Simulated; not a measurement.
# The substitutional impurity Se_C in SiC (P6_3mc) at charge +1, part 2 of 2

How does the lattice of SiC (P6_3mc) respond to Se_C at charge +1, and which states lie at the filling edge? The model is a cell of 108 host atoms with 1 C taken out and 1 Se put in.

Plane-wave PAW DFT, r2SCAN; relaxation and single points of a defect supercell at fixed charge in a uniform background.

So far: Set-up; Relaxing the atoms, r2SCAN.

### 2. Relaxing the atoms, r2SCAN (continued)

Level of this step: plane-wave PAW DFT, r2SCAN; relaxation of all atoms of a defect supercell at fixed charge in a uniform background; PAW set soft_1.

Relaxation path:

| step | energy less that of the first step (eV) | largest force component (eV/Å) |
| --- | --- | --- |
| 1 | 0.0000 | 18.6495 |
| 2 | -9.3204 | 6.3324 |
| 3 | -13.0573 | 1.7775 |
| 4 | -13.3128 | 0.7011 |
| 5 | -13.3548 | 0.1391 |
| 6 | -13.3584 | 0.0509 |
| 7 | -13.3586 | 0.0249 |
| 8 | -13.3587 | 0.0021 |

The atoms that moved most (Å, from the sites as typed, ahead of the random displacement, the mean shift of all atoms taken out):

| atom | dx | dy | dz | length |
| --- | --- | --- | --- | --- |
| Si51 | 0.008 | -0.004 | 0.419 | 0.419 |
| Si53 | -0.296 | -0.170 | -0.127 | 0.364 |
| Si101 | 0.000 | 0.341 | -0.127 | 0.364 |
| Si89 | 0.253 | -0.147 | -0.117 | 0.315 |
| C93 | 0.041 | 0.017 | 0.052 | 0.068 |
| C45 | 0.006 | -0.043 | 0.052 | 0.068 |
| C104 | -0.011 | 0.037 | -0.049 | 0.062 |
| C56 | -0.037 | -0.007 | -0.049 | 0.062 |

The largest force component ends at 0.0021 eV/Å, within the tolerance of 0.02 eV/Å. The energy fell by 13.36 eV, counted from the randomly displaced start.

Neighbours of Se59 at the end:

| atom | distance (Å) |
| --- | --- |
| Si89 | 2.237 |
| Si101 | 2.250 |
| Si53 | 2.251 |
| Si51 | 2.273 |
| C23 | 3.091 |
| C71 | 3.091 |
| C57 | 3.096 |
| C11 | 3.114 |
| C107 | 3.115 |
| C95 | 3.124 |
| C47 | 3.125 |
| C45 | 3.127 |
| C93 | 3.127 |
| C56 | 3.170 |
| C104 | 3.170 |
| C92 | 3.172 |

### 3. Single point on the relaxed structure

The relaxed structure is kept and the sampling changed to a 2×2×2 shifted mesh. This run also reports how far each state near the gap is spread, and the spin density at the nuclei.

The sampling is now a 2×2×2 shifted mesh.

qp1_M1.point/input.yaml

```yaml
crystal:
  checkpoint: "../qp1_M1.relax.run"
  host: checkpoint
total_charge: 1
basis:
  ecutwfc: 500
  xc_grid: 2
hamiltonian:
  xc: r2scan
  pseudopotentials: { kind: paw, paw: { folder: soft_1 } }
kpoints:
  mp_grid: { grid: [2, 2, 2], shift: [0.5, 0.5, 0.5] }
magnetization:
  spin_polarized: true
  initial_magnetization: 1
  spin_locking: { lock_magnetization: hard }
scf:
  occupations: { method: fermi_dirac, width: 0.01 }
  max_iter: 100
output:
  forces: true
  eigenvalues: true
  charged_corrections:
    epsilon: [7.09, 7.09, 7.35]
    static_epsilon: [10.43, 10.43, 10.95]
    defect_position: [0.555556, 0.444444, 0.541528]
  eigenstates: { localisation: true }
  populations: true
  efg: {}
checkpoint:
  read: "../qp1_M1.relax.run"
  write: "../qp1_M1.point.run"
  compress: false
  write_wavefunctions: false
  write_every: 100000
```

On the command line:

```console
> dft run input.yaml --threads 4 --pin off --max-ram 15073MiB --backend cpu --events-out ev --progress --plain --runs-dir out
```

Numbers of over 12 decimals in the logs are rounded to 6 here.

What it wrote:

```text
[...]
crystal.checkpoint: the structure is that of <dir>, a `relax` run, at its step 8: its result, under r2scan at a charge of 1 e; 108 atoms read, 0 with a starting moment; crystal.structure_sha256 for this input is
[...]
Crystal: 108 atoms, lattice volume = 1116.095 Å³
Basis set: ecut = 500 eV, 28399 PW (Γ), exchange–correlation on 144×144×240 points (8 copies of the dense FFT grid, shifted against one another)
Bands: 330, of which v1, the nominal top of the filled ones, is band 222 counted from 1 (221 counted from 0)
Symmetry: 1 space group operations
[...]
k-points: 4 of 8 (time reversal used)
[...]
Stability of the state it starts from, as read at its close in the collinear treatment: not read, because the mixer in use, unlike msr1, does not test its closes by its own steps (another_mixer); its run was given moments
Starting moments: Σ|m| = 1 μB on 108 of 108 sites; this step starts from the density that it was given
[...]
SCF iter  11: F=-53364.839213 eV  HF=-53364.839213 eV  |F-HF|=8.29e-10  |Δ(HF+E_count)|=   3.83e-9  Δρ=4.83e-7 (↑4.69e-7 ↓4.83e-7)  dr2=7.86e-9  dr2_τ=3.39e-11  dr2_m=1.24e-10  M=1.000 μB ∫|m|=1.128 μB  ethr=5.75e-12  ⟨swp⟩=3.0  Hψ=5767  notcnv=0
SCF 1 converged in 11 iterations: F = -53364.839213 eV  dr2 = 7.86e-9
[...]
this state was not tested for a lower state beside it, because the mixer in use, unlike msr1, does not test its closes by its own steps (another_mixer; see scf.mixing.algorithm and scf.lower_state_search)
SCF converged after 11 iterations
Magnetization: 1.0000 μB (222.0000 up, 221.0000 down)
Absolute magnetization: 1.1306 μB (∫|ρ↑−ρ↓|, with the PAW one-centre terms)
[...]
Per-site moments (μB) at R_I (Å): [(0.00121623, 0.775007), (0.00126785, 0.769061), (0.0044209, 0.773377), [... 105 left out ...]
Free energy (F): -53364.839213 eV
[...]
Internal energy: -53364.839213 eV  (E = F + TS)
E sigma→0 (E₀):  -53364.839213 eV
Fermi energy:    11.910535 (↑ 12.053578, ↓ 10.773051) eV
[...]
--- Forces (eV/Å), atoms counted from 1 ---
  atom   1  Si    -0.00116566    -0.00395232     0.01104662
  atom   2  Si    -0.02038866     0.00100899     0.06247282
  [... 8 atoms left out ...]
  atom  11  C     -0.12827296     0.10490192    -0.14032062
  [... 11 atoms left out ...]
  atom  23  C     -0.05517825     0.04602976    -0.07091628
  [... 23 atoms left out ...]
  atom  47  C      0.00549303     0.04492526     0.00701150
  [... 3 atoms left out ...]
  atom  51  Si    -0.02100413     0.01885916    -0.04983560
  [... 1 atom left out ...]
  atom  53  Si     0.15427545    -0.01693076     0.11515822
  [... 5 atoms left out ...]
  atom  59  Se     0.03331590    -0.02160909     0.04723104
  [... 29 atoms left out ...]
  atom  89  Si     0.08740864    -0.04766822    -0.00162768
  [... 5 atoms left out ...]
  atom  95  C     -0.02972150    -0.00905095     0.00869613
  [... 5 atoms left out ...]
  atom 101  Si     0.08514991    -0.11796616     0.11500073
  [... 5 atoms left out ...]
  atom 107  C     -0.15910483     0.05418266    -0.14967289
  [... 1 atom left out ...]
  max |Σ_I F_I| component: 3.65e-2 eV/Å
--- PAW observables at the nuclei: V_zz in 10²¹ V/m², potentials from the cell's mean, atoms counted from 1 ---
  [... 20 lines on atoms farther from the defect left out ...]
  atom  11  C  V_zz =    +0.760746   η = 0.4627   by run symmetry: allowed
            electrostatic potential = -418.522246 V   contact ρ = 865.661162 e/Å³   contact ρ_s (e/Å³): all electrons +0.147977, valence +0.135145
  [... 22 lines on atoms farther from the defect left out ...]
  atom  23  C  V_zz =    +0.666047   η = 0.5849   by run symmetry: allowed
[...]
atom  47  C  V_zz =    +0.580883   η = 0.5497   by run symmetry: allowed
[...]
atom  51  Si V_zz =    +7.415032   η = 0.0007   by run symmetry: allowed
[...]
atom  53  Si V_zz =    +7.158946   η = 0.0163   by run symmetry: allowed
[...]
atom  59  Se V_zz =    +0.648423   η = 0.5793   by run symmetry: allowed
[...]
atom  89  Si V_zz =    +7.054818   η = 0.0181   by run symmetry: allowed
[...]
atom  95  C  V_zz =    +0.577327   η = 0.5615   by run symmetry: allowed
[...]
atom 101  Si V_zz =    +7.156882   η = 0.0161   by run symmetry: allowed
[...]
atom 107  C  V_zz =    +0.759595   η = 0.4611   by run symmetry: allowed
[...]
F Makov-Payne    = n/a  (the rows are of the electrons' constant alone; dft place-levels tells what screens the charge)
[...]
--- Band table (eV; the first three rows and the last of 8) ---
[...]
[... further k-points left out ...]
--- Löwdin populations: 108 sites ---
  site symbol       q [e]    m [muB]
     0     Si      2.9268     0.0061
     1     Si      2.9261     0.0031
  [... 8 atoms left out ...]
    10      C      4.9705     0.0042
  [... 11 atoms left out ...]
    22      C      4.9736     0.0057
  [... 23 atoms left out ...]
    46      C      4.9742     0.0072
  [... 3 atoms left out ...]
    50     Si      3.0427     0.1043
  [... 1 atom left out ...]
    52     Si      3.0409     0.0719
  [... 5 atoms left out ...]
    58     Se     15.8748     0.0285
  [... 29 atoms left out ...]
    88     Si      3.0335     0.0466
  [... 5 atoms left out ...]
    94      C      4.9742     0.0072
  [... 5 atoms left out ...]
   100     Si      3.0409     0.0716
  [... 5 atoms left out ...]
   106      C      4.9706     0.0042
  [... 1 atom left out ...]
  spilling = 0.010277 (of n_electrons = 443.000000)
```

The job ended after 9.5 min (4 threads of Intel Xeon Platinum 8259CL at 2.50GHz (Skylake/Cascade Lake), shared host; peak memory 9.3 GiB; 34 min of CPU time).

Under r2SCAN at a 2×2×2 shifted mesh the largest force component on this structure is 0.20 eV/Å, so it isn't at rest in these settings.

States next to the filling edge at the first k-point, on the run's own zero (eigenstates.tsv). The participation number counts the atoms that a state is spread over, of 108; bands count from 0.

| spin | band | energy (eV) | occupation | participation | largest share on | share |
| --- | --- | --- | --- | --- | --- | --- |
| down | 215 | 8.861 | 1.00 | 66.2 | C84 | 0.03 |
| down | 216 | 8.946 | 1.00 | 70.7 | C20 | 0.03 |
| down | 217 | 9.080 | 1.00 | 76.8 | C103 | 0.03 |
| down | 218 | 9.108 | 1.00 | 73.4 | C46 | 0.03 |
| down | 219 | 9.193 | 1.00 | 69.3 | C79 | 0.03 |
| down | 220 | 9.323 | 1.00 | 75.3 | C24 | 0.02 |
| down | 221 | 12.090 | 0.00 | 54.7 | Si51 | 0.05 |
| down | 222 | 12.422 | 0.00 | 98.0 | Si89 | 0.02 |
| down | 223 | 12.632 | 0.00 | 74.0 | Si64 | 0.03 |
| down | 224 | 12.737 | 0.00 | 95.8 | Si4 | 0.02 |
| down | 225 | 12.886 | 0.00 | 90.9 | Se59 | 0.02 |
| up | 216 | 8.940 | 1.00 | 70.5 | C20 | 0.03 |
| up | 217 | 9.073 | 1.00 | 77.2 | C103 | 0.03 |
| up | 218 | 9.102 | 1.00 | 73.5 | C46 | 0.03 |
| up | 219 | 9.187 | 1.00 | 69.2 | C79 | 0.03 |
| up | 220 | 9.317 | 1.00 | 75.0 | C24 | 0.02 |
| up | 221 | 11.829 | 1.00 | 46.1 | Si51 | 0.07 |
| up | 222 | 12.379 | 0.00 | 89.9 | Si89 | 0.03 |
| up | 223 | 12.601 | 0.00 | 72.1 | Si64 | 0.03 |
| up | 224 | 12.706 | 0.00 | 89.1 | Si4 | 0.02 |
| up | 225 | 12.813 | 0.00 | 81.5 | Si101 | 0.03 |
| up | 226 | 13.131 | 0.00 | 32.7 | Si51 | 0.12 |

Under r2SCAN at the first k-point of a 2×2×2 shifted mesh, the highest filled state is spin up, spread over 46 of 108 atoms, and the lowest empty one, 0.26 eV above it, is spin down, spread over 55 of 108 atoms.

Löwdin populations of the atoms near the centre, and their excess over far atoms of the same element, which can also hold differences between inequivalent host sites (the log counts sites from 0):

| atom | distance from the centre (Å) | electrons | excess |
| --- | --- | --- | --- |
| Se59 | 0.05 | 15.875 | - |
| Si89 | 2.20 | 3.034 | 0.100 |
| Si53 | 2.25 | 3.041 | 0.107 |
| Si101 | 2.25 | 3.041 | 0.107 |
| Si51 | 2.31 | 3.043 | 0.109 |
| C47 | 3.10 | 4.974 | -0.002 |
| C95 | 3.10 | 4.974 | -0.002 |
| C11 | 3.11 | 4.971 | -0.005 |

The atoms' spheres hold 0.22 of the 1 μB, none over 0.03 μB.

Isotropic hyperfine couplings from the contact spin densities (Fermi contact term with core polarisation, no dipolar part), the largest:

| atom | isotope | distance from the centre (Å) | contact spin density (e/Å³) | A (MHz) |
| --- | --- | --- | --- | --- |
| Se59 | 77Se | 0.05 | 3.91 | 496.7 |
| Si50 | 29Si | 3.16 | 0.393 | -51.8 |
| Si51 | 29Si | 2.31 | 0.309 | -40.6 |
| C9 | 13C | 4.36 | 0.171 | 28.4 |
| C105 | 13C | 4.36 | 0.170 | 28.4 |
| C71 | 13C | 3.12 | 0.160 | 26.6 |
| C23 | 13C | 3.12 | 0.159 | 26.6 |
| C11 | 13C | 3.11 | 0.148 | 24.7 |
| C107 | 13C | 3.12 | 0.148 | 24.6 |
| C47 | 13C | 3.10 | 0.142 | 23.7 |

From the caveats of place-levels on the r2SCAN run of this state at a 2×2×2 shifted mesh, each cut to its opening words:

- charge +1 (1 μB): it parts from the run at its places by a charge that spreads by about 2.8 Å along one vector (1.4 Å or more is wide), by its potential at epsilon [7.09, 7.09, [...]
- charge +1 (1 μB): its sublattices stand up to 0.0370 Å off the host's, which by the two runs' forces adds about +0.01 eV to its energy against the host's, and moves the band [...]
- charge +1 (1 μB): flagged: stability check not made

### 4. Results

| Property | Result |
| --- | --- |
| charge | +1 |
| total moment | 1.00 μB, locked in the input |
| energy gained in the first finished relaxation of this state as set up | 13.36 eV, from the randomly displaced start |
| largest displacement from the ideal sites | 0.42 Å |
| neighbours of Se59 | Si 2.24, Si 2.25, Si 2.25, Si 2.27, C 3.09, C 3.09, C 3.10, C 3.11, C 3.11, C 3.12, C 3.12, C 3.13, C 3.13 Å |
| move of Se59 off its site | 0.04 Å |
| highest filled state at the first k-point | spin up, spread over 46 of 108 atoms |
| lowest empty state at the first k-point | 0.26 eV above it, spin down, spread over 55 of 108 atoms |

**Reading.** At charge +1 the cell relaxes by 13.36 eV from its start (a figure that depends in part on that start) in its first finished relaxation; after the last one (r2SCAN) atoms stand up to 0.42 Å from the ideal sites; at the first k-point the highest filled state is spread over 46 of 108 atoms and the lowest empty one lies 0.26 eV above it. place-levels (r2SCAN) holds charge +1 at 1 μB, and puts (+2/+1) at 1.85 eV and (+1/0) at 2.22 eV above the valence top, with a gap of 2.37 eV. The energy fell by 13.359 eV from the randomly displaced start; against the sites as typed, Si51 ends farthest off, by 0.42 Å, once the mean shift is taken out. Against a neutral run at the same places, place-levels reads the difference in charge as wide (2.80 Å where it is widest against the cell, wide from 1.39 Å); the carrier so read can be that of either run. Under r2SCAN the spin or a carrier reads as spread out; as far as it is, those hyperfine couplings shrink as the cell grows and aren't those of a centre alone. What this leaves open: r2SCAN makes the gap too small and tends to spread out bound carriers; force components of up to 0.20 eV/Å remain in a run at the final settings.

[Logs are printed without paths, hosts, clocks, repeated set-up lines and the standing remarks that a program may print on its own settings, such as how far it seeks lower states.]

[Hosts, paths, dates, database ids (printed as entryN), source tags and the programs' standing remarks are cut or masked in the printed files.]

[A defect's name tells the site on which it was built; relaxed atoms can leave that site.]

[For some hosts the program warned that the k-mesh of the response run may be too coarse for force constants and the static dielectric constant; such warnings are not shown here.]
